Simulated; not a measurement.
**Changed inputs in constrained RPA: NaCoO2 (R-3m)**

Wanted: the sensitivity and cost of U and J for NaCoO2 (R-3m).

Calculated with an electronic-structure code; constrained RPA on LDA, plane waves, PAW.

This is a report of a sequence of runs, with most program output left out.

### Step 1. The structure

It takes space group R-3m (No. 166, trigonal). Conventional cell: a = 2.881 Å, b = 2.881 Å, c = 15.440 Å, α = 90.00°, β = 90.00°, γ = 120.00°. Nearest to Na lie 6 O at 2.30 Å. Nearest to Co lie 6 O at 1.93 Å. Nearest to O lie 3 Co at 1.93 Å and 3 Na at 2.30 Å. Farther neighbours and most contacts between anions are not listed.

Structure file:

```cif
data_structure
_symmetry_space_group_name_H-M 'R-3m:H'
_symmetry_Int_Tables_number 166
_cell_length_a 2.8814
_cell_length_b 2.8814
_cell_length_c 15.4400
_cell_angle_alpha 90.000
_cell_angle_beta 90.000
_cell_angle_gamma 120.000
_cell_volume 111.01
loop_
_atom_site_label
_atom_site_type_symbol
_atom_site_symmetry_multiplicity
_atom_site_Wyckoff_symbol
_atom_site_fract_x
_atom_site_fract_y
_atom_site_fract_z
_atom_site_occupancy
Na1 Na 3 a 0.00000 0.00000 0.00000 1
Co1 Co 3 b 0.66667 0.33333 0.83333 1
O1 O 6 c 0.33333 0.66667 0.89726 1
```

The cell and positions are those that the Materials Project relaxed with its own functionals (PBE, PBE+U or r2SCAN), kept fixed. The program's search for lower electronic states was switched off, so nothing shows that the state found is the lowest. The default PAW set here is soft_2. Its files were made with PBE.

### Step 2. Base: Co eg, bands c1 to c2, 6×6×6 mesh, medium accuracy

Constrained RPA screens the interaction with every transition except those inside the target bands, which a later many-body model would treat itself.

input.yaml

```yaml
crystal:
  lattice:
    - [2.29227751, 4.32971318, 2.29227751]
    - [2.29227751, 2.29227751, 4.32971318]
    - [4.32971318, 2.29227751, 2.29227751]
  atoms:
    - { symbol: Na, position: [0.0, 0.0, 0.0] }
    - { symbol: Co, position: [0.5, 0.5, 0.5] }
    - { symbol: O, position: [0.23059294, 0.23059294, 0.23059294] }
    - { symbol: O, position: [0.76940706, 0.76940706, 0.76940706] }
kpoints:
  mp_grid: { grid: [10, 10, 10] }
hamiltonian:
  xc: lda
scf:
  occupations: { method: gaussian, width: 0.08 }
  n_extra_bands: 19
  max_iter: 150
  lower_state_search: "off"
output:
  crpa:
    kmesh: [6, 6, 6]
    target_bands: [c1, c2]
    projections: [{ species: Co, l: d, shell: 3, orbitals: [dz2, dx2-y2] }]
  local_orbitals:
    kmesh: [6, 6, 6]
    orbitals: [{ species: Co, l: d, shell: 3, orbitals: [dz2, dx2-y2] }]
    window: { bands: [c1, c2] }
    seedname: lo
```

The run is started by

```sh
$ dft run input.yaml --threads 4 --pin off --max-ram 9216MiB --backend cpu --events-out ev --progress --plain --runs-dir out
```

Wall time 3.9 min (4 threads of Arm Neoverse V2, shared host); peak memory 0.63 GiB.

Numbers from this step:

```yaml
u: 2.156 eV
u_prime_inter_orbital: 1.364 eV
j: 0.3958 eV
bare_v: 15.98 eV
bare_j: 0.7079 eV
stated_bound_on_u: 0.005242 eV
u_over_bare_v: 0.1349
electrons_in_the_window: 0
head_of_the_constrained_inverse_dielectric_matrix: 0.1282
least_eigenvalue_of_the_projection_s_overlap: 0.4699
target_functions: 2
bands_in_the_sums: 42
r_m_s_miss_of_the_model_bands: 0.002822 eV
width_of_the_target_bands: 1.100 eV
weight_of_the_projected_orbitals_in_the_window: 0.5860
```

On the Co eg shell, screening brings the on-site interaction from 16.0 eV down to U = 2.16 eV.

### Step 3. Changed: 4×4×4 mesh

input.yaml: that of step 2 with these lines changed.

```diff
@@ -21,9 +21,4 @@
   crpa:
-    kmesh: [6, 6, 6]
+    kmesh: [4, 4, 4]
     target_bands: [c1, c2]
     projections: [{ species: Co, l: d, shell: 3, orbitals: [dz2, dx2-y2] }]
-  local_orbitals:
-    kmesh: [6, 6, 6]
-    orbitals: [{ species: Co, l: d, shell: 3, orbitals: [dz2, dx2-y2] }]
-    window: { bands: [c1, c2] }
-    seedname: lo
```

Wall time 28 s (4 threads); peak memory 0.52 GiB; 1.8 min of CPU time.

This step gave:

| Quantity | Value |
| --- | --- |
| U | 2.145 eV |
| U prime (inter-orbital) | 1.351 eV |
| J | 0.3967 eV |
| bare V | 16.07 eV |
| bare J | 0.7094 eV |
| stated bound on U | 0.004540 eV |
| U over bare V | 0.1334 |
| electrons in the window | 0 |
| head of the constrained inverse dielectric matrix | 0.1126 |
| least eigenvalue of the projection's overlap | 0.4699 |
| target functions | 2 |
| bands in the sums | 42 |
| width of the target bands | 1.100 eV |
| weight of the projected orbitals in the window | 0.5860 |

On the Co eg shell, screening brings the on-site interaction from 16.1 eV down to U = 2.14 eV.

### Step 4. Changed: sums over states on smooth products

input.yaml: that of step 3 with these lines changed.

```diff
@@ -21,4 +21,8 @@
   crpa:
-    kmesh: [4, 4, 4]
+    kmesh: [6, 6, 6]
     target_bands: [c1, c2]
     projections: [{ species: Co, l: d, shell: 3, orbitals: [dz2, dx2-y2] }]
+    accuracy: sum_over_states
+    pair_densities: pseudo
+    n_empty_bands: 38
+    ecut_chi: 136
```

It took 42 s on 4 threads; peak memory 0.52 GiB; 2.5 min of CPU time.

This variant gives U = 2.58 eV against 2.16 eV. It is a finite sum over empty states with no bound on its error and stays out of the table below.

### Step 5. Side by side

Times are wall times on 4 threads of Arm Neoverse V2, shared host, good to a factor of about two.

```csv
run,bare V (eV),U (eV),J (eV),bound on U (eV),width (eV),time
target window,15.98,2.156,0.396,0.0052,1.10,3.9 min
4×4×4 mesh,16.07,2.145,0.397,0.0045,1.10,28 s
```

### Step 6. Outcome

```json
{
 "target window": "U 2.16 eV, J 0.40 eV",
 "4×4×4 mesh": "U 2.14 eV, J 0.40 eV"
}
```

What this shows: 4×4×4 mesh moves U by −0.01 eV at 0.12 times the time. The printed bound covers the solver alone, not the mesh, and no denser mesh than the base was run. The parent state is non-magnetic and the interaction static (zero frequency); U depends on the window and the orbitals, so it belongs to this model alone.

[Paths, hosts, dates, memory and timing lines, banners, echoed tables and standing remarks are left out of the program output.]

[Logs are printed without paths, hosts, clocks, repeated set-up lines and the standing remarks that a program may print on its own settings, such as how far it seeks lower states.]

[Runs of the session that timed out or met a known fault of the program may be left out.]

[Hosts, paths, dates, database ids (printed as entryN), source tags and the programs' standing remarks are cut or masked in the printed files.]
